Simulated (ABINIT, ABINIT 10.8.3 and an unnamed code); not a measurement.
## Do two plane-wave codes agree on CaF2 (Fluorite)?

Aim: repeat a many-body step on CaF2 (Fluorite) in a second program.

Main program and level: ABINIT 10.8.3 and the unnamed code; PBE and many-body steps on it, plane waves.

### 1. The starting structure

It takes space group Fm-3m (No. 225, cubic). The conventional cell has a = 5.462 Å, b = 5.462 Å, c = 5.462 Å, α = 90.00°, β = 90.00°, γ = 90.00°. Nearest to Ca lie 8 F at 2.37 Å. Nearest to F lie 4 Ca at 2.37 Å. Farther neighbours and most contacts between anions are not listed.

The cell and positions come from the Crystallography Open Database and are kept as given unless a step says otherwise.

### 2. Empty states on the mesh, 6×6×6 mesh, 385 bands

This step: ABINIT 10.8.3; DFT, PBE, plane waves, norm-conserving pseudopotentials.

The sums over transitions need many empty states on a uniform mesh; this step solves for them.

run.abi

```
acell 3*1.0 Angstrom
rprim 
  -0.000000000000 2.731000000000 2.731000000000
  2.731000000000 0.000000000000 2.731000000000
  2.731000000000 2.731000000000 -0.000000000000
ntypat 2
znucl 20 9
natom 3
typat 1 2 2
xred 
  0.000000000000 0.000000000000 0.000000000000
  0.250000000000 0.250000000000 0.250000000000
  0.750000000000 0.750000000000 0.750000000000
pp_dirpath "pseudos"
pseudos "Ca.upf, F.upf"
ecut 36
ngkpt 6 6 6
nshiftk 1
shiftk 0 0 0
kptopt 1
chksymbreak 0
irdden 1
istwfk *1
nband 385
prtvol 0
optdriver 6
gwr_task "HDIAGO"
paral_kgb 0
occopt 1
indata_prefix "in"
outdata_prefix "out"
tmpdata_prefix "tmp"
```

Launch:

```bash
$ OMP_NUM_THREADS=1 mpirun -n 4 abinit run.abi > log
```

The program printed:

```text
.Version 10.8.3 of ABINIT. v10.8.2 released Aug 2026.

 Symmetries : space group Fm -3 m (#225); Bravais cF (face-center cubic)
[... echo of the input left out ...]
== DATASET  1 ==================================================================
-   mpi_nproc: 4, omp_nthreads: 1 (-1 if OMP is not activated)

--- !DatasetInfo
iteration_state: {dtset: 1, }
dimensions: {natom: 3, nkpt: 16, mband: 385, nsppol: 1, nspinor: 1, nspden: 1, mpw: 2874, }
cutoff_energies: {ecut:  36.0, pawecutdg:  -1.0, }
[...]
Indirect band gap semiconductor
 Fundamental gap:     7.332 (eV)
   VBM:     1.210 (eV) at k: [ 5.0000E-01,  5.0000E-01,  0.0000E+00]
   CBM:     8.542 (eV) at k: [ 0.0000E+00,  0.0000E+00,  0.0000E+00]
 Direct gap:         7.585 (eV) at k: [ 0.0000E+00,  0.0000E+00,  0.0000E+00]

== END DATASET(S) ==============================================================
================================================================================

 -outvars: echo values of variables after computation  --------
           etotal      0.0000000000E+00
            nband         385
             nkpt          16
          spgroup         225
 [... the other variables as echoed above ...]

 Calculation completed.
```

It took 66 s on 4 MPI ranks of Intel Xeon 6975P-C (Granite Rapids), shared host; peak memory 2 GiB.

Numbers from this step:

```yaml
gap: 7.332 eV
k_of_the_valence_top: 0.5, 0.5, 0
k_of_the_conduction_bottom: 0, 0, 0
least_direct_gap: 7.585 eV
k_points_computed: 16
lowest_point_of_the_top_converged_band_above_the_valence_top: 240.7299 eV
```

On this mesh the gap is 7.332 eV.

The density comes from a self-consistent run that is not shown.

### 3. Screening, 6×6×6 mesh, 161 bands, screening to 212.2 eV

The RPA dielectric matrix is built and inverted for each q.

This step: RPA screening on PBE, plane waves, norm-conserving pseudopotentials.

Edit run.abi of step 2 so:

```diff
@@ -21,10 +21,11 @@
 chksymbreak 0
-irdden 1
 istwfk *1
-nband 385
-prtvol 0
-optdriver 6
-gwr_task "HDIAGO"
-paral_kgb 0
 occopt 1
+irdwfk 1
+optdriver 3
+nband 161
+ecuteps 7.8
+inclvkb 2
+awtr 1
+symchi 1
 indata_prefix "in"
```

The program printed:

```text
.Version 10.8.3 of ABINIT. v10.8.2 released Aug 2026.

 Symmetries : space group Fm -3 m (#225); Bravais cF (face-center cubic)
[... echo of the input left out ...]
== DATASET  1 ==================================================================
-   mpi_nproc: 4, omp_nthreads: 1 (-1 if OMP is not activated)

--- !DatasetInfo
iteration_state: {dtset: 1, }
dimensions: {natom: 3, nkpt: 16, mband: 161, nsppol: 1, nspinor: 1, nspden: 1, mpw: 2874, }
cutoff_energies: {ecut:  36.0, pawecutdg:  -1.0, }
electrons: {nelect:   2.40000000E+01, charge:   0.00000000E+00, occopt:   1.00000000E+00, tsmear:   1.00000000E-02, }

 SCREENING: Calculation of the susceptibility and dielectric matrices

 Based on a program developped by R.W. Godby, V. Olevano, G. Onida, and L. Reining.
 Incorporated in ABINIT by V. Olevano, G.-M. Rignanese, and M. Torrent.
.Using double precision arithmetic ; gwpc =  8

[... cell and pseudopotentials left out ...]
--------------------------------------------------------------------------------

 ==== K-mesh for the wavefunctions ====
 Number of points in the irreducible wedge :    16
[... list of points left out ...]
 Together with 48 symmetry operations and time-reversal symmetry
 yields   216 points in the full Brillouin Zone.

 ==== Q-mesh for the screening function ====
 Number of points in the irreducible wedge :    16
[... list of points left out ...]
 Together with 48 symmetry operations and time-reversal symmetry
 yields   216 points in the full Brillouin Zone.

 setmesh: FFT mesh size selected  =    30x   30x   30
          total number of points  =        27000

 vcoul_init : cutoff-mode = AUXILIARY_FUNCTION
 q-points for optical limit:   1
     1)      0.000010    0.000020    0.000030

- screening: taking advantage of time-reversal symmetry
- Maximum band index for partially occupied states nbvw = 12
- Remaining bands to be divided among processors   nbcw = 149
- Number of bands treated by each node ~37

 Number of electrons calculated from density =   24.0000; Expected =   24.0000
 average of density, n =  0.087301
 r_s =    1.3984
 omega_plasma =   28.5013 [eV]

 calculating chi0 at frequencies [eV] :
  1    0.000000E+00    0.000000E+00
  2    0.000000E+00    2.850135E+01

--------------------------------------------------------------------------------
  q-point number  1        q = ( 0.000000, 0.000000, 0.000000) [r.l.u.]
--------------------------------------------------------------------------------
[... chi0 elements left out ...]
 For q-point:  0.000010 0.000020 0.000030
  dielectric constant =   2.1787
  dielectric constant without local fields =   2.3653

  Average fulfillment of the sum rule on Im[epsilon] for q-point    1 :     73.10  [%]
[... wings left out ...]
  q-point number  2        q = ( 0.166667, 0.000000, 0.000000) [r.l.u.]
--------------------------------------------------------------------------------
[... chi0 elements left out ...]
  Average fulfillment of the sum rule on Im[epsilon] for q-point    2 :     82.83  [%]

 [... 14 further q-points ...]
```

Run time: 5.5 min. Hardware: 4 MPI ranks; peak memory 2 GiB; 22 min of CPU time.

This step gave:

| Quantity | Value |
| --- | --- |
| ε∞ with local fields, on this mesh, along the program's q direction | 2.179 |
| the same without local fields | 2.365 |
| plasma frequency | 28.50 eV |
| plane waves in the screening matrix | 283 |

Local fields lower ε∞ by 8 %.

### 4. ABINIT, norm-conserving, Godby-Needs plasmon pole

The self-energy is evaluated for the states that the input lists, and the levels follow from it, in one-shot runs by the linearised quasiparticle equation.

This step: G0W0 on PBE, plane waves, norm-conserving pseudopotentials.

Edit run.abi of step 3 so:

```diff
@@ -24,8 +24,17 @@
 irdwfk 1
-optdriver 3
+optdriver 4
 nband 161
+gwcalctyp 0
+ecutsigx 36
+symsigma 1
+nkptgw 2
+kptgw 
+  0.5000000000 0.5000000000 0.0000000000
+  0.0000000000 0.0000000000 0.0000000000
+bdgw 
+  10 14
+  10 15
 ecuteps 7.8
-inclvkb 2
-awtr 1
-symchi 1
+irdscr 1
+ppmodel 1
 indata_prefix "in"
```

The program printed:

```text
.Version 10.8.3 of ABINIT. v10.8.2 released Aug 2026.

 Symmetries : space group Fm -3 m (#225); Bravais cF (face-center cubic)
[... echo of the input left out ...]
== DATASET  1 ==================================================================
-   mpi_nproc: 4, omp_nthreads: 1 (-1 if OMP is not activated)

--- !DatasetInfo
iteration_state: {dtset: 1, }
dimensions: {natom: 3, nkpt: 16, mband: 161, nsppol: 1, nspinor: 1, nspden: 1, mpw: 2874, }
cutoff_energies: {ecut:  36.0, pawecutdg:  -1.0, }
electrons: {nelect:   2.40000000E+01, charge:   0.00000000E+00, occopt:   1.00000000E+00, tsmear:   1.00000000E-02, }

 SIGMA: Calculation of the GW corrections

 Based on a program developped by R.W. Godby, V. Olevano, G. Onida, and L. Reining.
 Incorporated in ABINIT by V. Olevano, G.-M. Rignanese, and M. Torrent.
.Using double precision arithmetic ; gwpc =  8

[... cell and pseudopotentials left out ...]
--------------------------------------------------------------------------------

 ==== K-mesh for the wavefunctions ====
 Number of points in the irreducible wedge :    16
[... list of points left out ...]
 Together with 48 symmetry operations and time-reversal symmetry
 yields   216 points in the full Brillouin Zone.

 ==== Q-mesh for screening function ====
 Number of points in the irreducible wedge :    16
[... list of points left out ...]
 Together with 48 symmetry operations and time-reversal symmetry
 yields   216 points in the full Brillouin Zone.

 vcoul_init : cutoff-mode = AUXILIARY_FUNCTION
 q-points for optical limit:   1
     1)      0.000010    0.000020    0.000030
 setmesh: FFT mesh size selected  =    40x   40x   40
          total number of points  =        64000

 Number of electrons calculated from density =   24.0000; Expected =   24.0000
 average of density, n =  0.087301
 r_s =    1.3984
 omega_plasma =   28.5013 [eV]

 === KS Band Gaps ===
  >>>> For spin  1
   Minimum direct gap =   7.5850 [eV], located at k-point      :   0.0000  0.0000  0.0000
   Fundamental gap    =   7.3322 [eV], Top of valence bands at :   0.5000  0.5000  0.0000
                                       Bottom of conduction at :   0.0000  0.0000  0.0000
 SIGMA fundamental parameters:
 PLASMON POLE MODEL  1
 number of plane-waves for SigmaX                 2741
 number of plane-waves for SigmaC and W            283
 number of plane-waves for wavefunctions          2741
 number of bands                                   161
 number of independent spin polarizations            1
 number of spinorial components                      1
 number of k-points in IBZ                          16
 number of q-points in IBZ                          16
 number of symmetry operations                      48
 number of k-points in BZ                          216
 number of q-points in BZ                          216
 number of frequencies for dSigma/dE                 9
 frequency step for dSigma/dE [eV]                0.25
 number of omega for Sigma on real axis              0
 max omega for Sigma on real axis  [eV]           0.00
 zcut for avoiding poles [eV]                     0.10

 EPSILON^-1 parameters (SCR file):
 dimension of the eps^-1 matrix on file            283
 dimension of the eps^-1 matrix used               283
 number of plane-waves for wavefunctions          2741
 number of bands                                   161
 number of q-points in IBZ                          16
 number of frequencies                               2
 number of real frequencies                          1
 number of imag frequencies                          1

 matrix elements of self-energy operator (all in [eV])

 Perturbative Calculation

--- !SelfEnergy_ee
iteration_state: {dtset: 1, }
kpoint     : [   0.500,    0.500,    0.000, ]
spin       : 1
KS_gap     :    8.145
QP_gap     :   12.500
Delta_QP_KS:    4.355
data: !SigmaeeData |
     Band     E0 <VxcDFT>   SigX SigC(E0)      Z dSigC/dE  Sig(E)    E-E0       E
       10   0.851 -22.573 -30.137   4.902   0.814  -0.229 -24.739  -2.166  -1.315
       11   0.851 -22.573 -30.137   4.902   0.814  -0.229 -24.739  -2.166  -1.315
       12   1.210 -23.182 -30.767   4.986   0.813  -0.230 -25.296  -2.113  -0.904
       13   9.354 -13.312  -7.386  -3.368   0.876  -0.141 -11.070   2.242  11.596
       14  10.751 -15.901  -8.408  -3.998   0.872  -0.147 -12.853   3.048  13.799

--- !SelfEnergy_ee
iteration_state: {dtset: 1, }
kpoint     : [   0.000,    0.000,    0.000, ]
spin       : 1
KS_gap     :    7.585
QP_gap     :   10.662
Delta_QP_KS:    3.077
data: !SigmaeeData |
     Band     E0 <VxcDFT>   SigX SigC(E0)      Z dSigC/dE  Sig(E)    E-E0       E
       10   0.957 -22.744 -30.353   4.929   0.814  -0.229 -24.925  -2.181  -1.224
       11   0.957 -22.744 -30.353   4.929   0.814  -0.229 -24.925  -2.181  -1.224
       12   0.957 -22.744 -30.353   4.929   0.814  -0.229 -24.925  -2.181  -1.224
       13   8.542  -9.286  -5.120  -3.159   0.890  -0.124  -8.390   0.896   9.437
       14  10.399 -14.763  -7.265  -4.049   0.874  -0.144 -11.748   3.015  13.415
       15  10.399 -14.763  -7.265  -4.049   0.874  -0.144 -11.748   3.015  13.415

== END DATASET(S) ==============================================================
================================================================================

 -outvars: echo values of variables after computation  --------
           etotal      0.0000000000E+00
            nband         161
             nkpt          16
          spgroup         225
 [... the other variables as echoed above ...]

 Calculation completed.
```

Run time: 34 s. Hardware: 4 MPI ranks; peak memory 2 GiB.

Numbers from this step:

* G0W0 gap on the points computed: 10.34 eV
* starting gap on the mesh: 7.332 eV
* k of the valence top: 0.5, 0.5, 0
* k of the conduction bottom: 0, 0, 0
* Z at the valence top: 0.813
* Z at the conduction bottom: 0.89
* least direct G0W0 gap on the computed points: 10.66 eV

The gap on the mesh goes from 7.33 eV to 10.34 eV, a correction of +3.01 eV.

### 5. Screening, 6×6×6 mesh, 161 bands, screening to 212.2 eV

This step: RPA screening on PBE, plane waves, norm-conserving pseudopotentials.

Edit run.abi of step 4 so:

```diff
@@ -24,17 +24,14 @@
 irdwfk 1
-optdriver 4
+optdriver 3
 nband 161
-gwcalctyp 0
-ecutsigx 36
-symsigma 1
-nkptgw 2
-kptgw 
-  0.5000000000 0.5000000000 0.0000000000
-  0.0000000000 0.0000000000 0.0000000000
-bdgw 
-  10 14
-  10 15
 ecuteps 7.8
-irdscr 1
-ppmodel 1
+inclvkb 2
+awtr 1
+symchi 1
+gwcalctyp 2
+nfreqre 16
+freqremax 40 eV
+nfreqim 8
+spmeth 1
+nomegasf 120
 indata_prefix "in"
```

The program printed:

```text
.Version 10.8.3 of ABINIT. v10.8.2 released Aug 2026.

 Symmetries : space group Fm -3 m (#225); Bravais cF (face-center cubic)
[... echo of the input left out ...]
== DATASET  1 ==================================================================
-   mpi_nproc: 4, omp_nthreads: 1 (-1 if OMP is not activated)

--- !DatasetInfo
iteration_state: {dtset: 1, }
dimensions: {natom: 3, nkpt: 16, mband: 161, nsppol: 1, nspinor: 1, nspden: 1, mpw: 2874, }
cutoff_energies: {ecut:  36.0, pawecutdg:  -1.0, }
electrons: {nelect:   2.40000000E+01, charge:   0.00000000E+00, occopt:   1.00000000E+00, tsmear:   1.00000000E-02, }

 SCREENING: Calculation of the susceptibility and dielectric matrices

 Based on a program developped by R.W. Godby, V. Olevano, G. Onida, and L. Reining.
 Incorporated in ABINIT by V. Olevano, G.-M. Rignanese, and M. Torrent.
.Using double precision arithmetic ; gwpc =  8

[... cell and pseudopotentials left out ...]
--------------------------------------------------------------------------------

 ==== K-mesh for the wavefunctions ====
 Number of points in the irreducible wedge :    16
[... list of points left out ...]
 Together with 48 symmetry operations and time-reversal symmetry
 yields   216 points in the full Brillouin Zone.

 ==== Q-mesh for the screening function ====
 Number of points in the irreducible wedge :    16
[... list of points left out ...]
 Together with 48 symmetry operations and time-reversal symmetry
 yields   216 points in the full Brillouin Zone.

 setmesh: FFT mesh size selected  =    30x   30x   30
          total number of points  =        27000

 vcoul_init : cutoff-mode = AUXILIARY_FUNCTION
 q-points for optical limit:   1
     1)      0.000010    0.000020    0.000030

- screening: taking advantage of time-reversal symmetry
- Maximum band index for partially occupied states nbvw = 12
- Remaining bands to be divided among processors   nbcw = 149
- Number of bands treated by each node ~37

 Number of electrons calculated from density =   24.0000; Expected =   24.0000
 average of density, n =  0.087301
 r_s =    1.3984
 omega_plasma =   28.5013 [eV]

 calculating chi0 at frequencies [eV] :
  1    0.000000E+00    0.000000E+00
  2    2.666667E+00    0.000000E+00
  3    5.333333E+00    0.000000E+00
[...]
23    0.000000E+00    7.258797E+01
 24    0.000000E+00    1.022046E+02

--------------------------------------------------------------------------------
  q-point number  1        q = ( 0.000000, 0.000000, 0.000000) [r.l.u.]
--------------------------------------------------------------------------------
[... chi0 elements left out ...]
  [... further frequencies ...]

 No. of calculated frequencies >  15, stop printing
 For q-point:  0.000010 0.000020 0.000030
  dielectric constant =   2.1835
  dielectric constant without local fields =   2.3707

  Average fulfillment of the sum rule on Im[epsilon] for q-point    1 :     73.10  [%]
[... wings left out ...]
  q-point number  2        q = ( 0.166667, 0.000000, 0.000000) [r.l.u.]
--------------------------------------------------------------------------------
[... chi0 elements left out ...]
  [... further frequencies ...]

 No. of calculated frequencies >  15, stop printing
  Average fulfillment of the sum rule on Im[epsilon] for q-point    2 :     82.83  [%]

 [... 14 further q-points ...]
```

Elapsed: 15 min, on 4 MPI ranks; peak memory 2.3 GiB.

This step gave:

```yaml
eps_infinity_with_local_fields_on_this_mesh_along_the_program_s_q_direction: 2.183
the_same_without_local_fields: 2.371
plasma_frequency: 28.50 eV
plane_waves_in_the_screening_matrix: 283
```

(Continued in part 2 of 2.)

[Paths, hosts, dates, memory and timing lines, banners, echoed tables and standing remarks are left out of the program output.]

[Logs are printed without paths, hosts, clocks, repeated set-up lines and the standing remarks that a program may print on its own settings, such as how far it seeks lower states.]

[Runs of the session that timed out or met a known fault of the program may be left out.]

[Hosts, paths, dates, database ids (printed as entryN), source tags and the programs' standing remarks are cut or masked in the printed files.]

[G0W0 gaps are taken among the corrected bands and points alone; a level outside them can change the order at an edge.]

[Where the unnamed code stands beside ABINIT at settings called matched, ABINIT's density can come from a denser mesh and the files from another edition; pairs whose starting gaps differed by over 0.03 eV were left out, so agreement reads better than it is.]
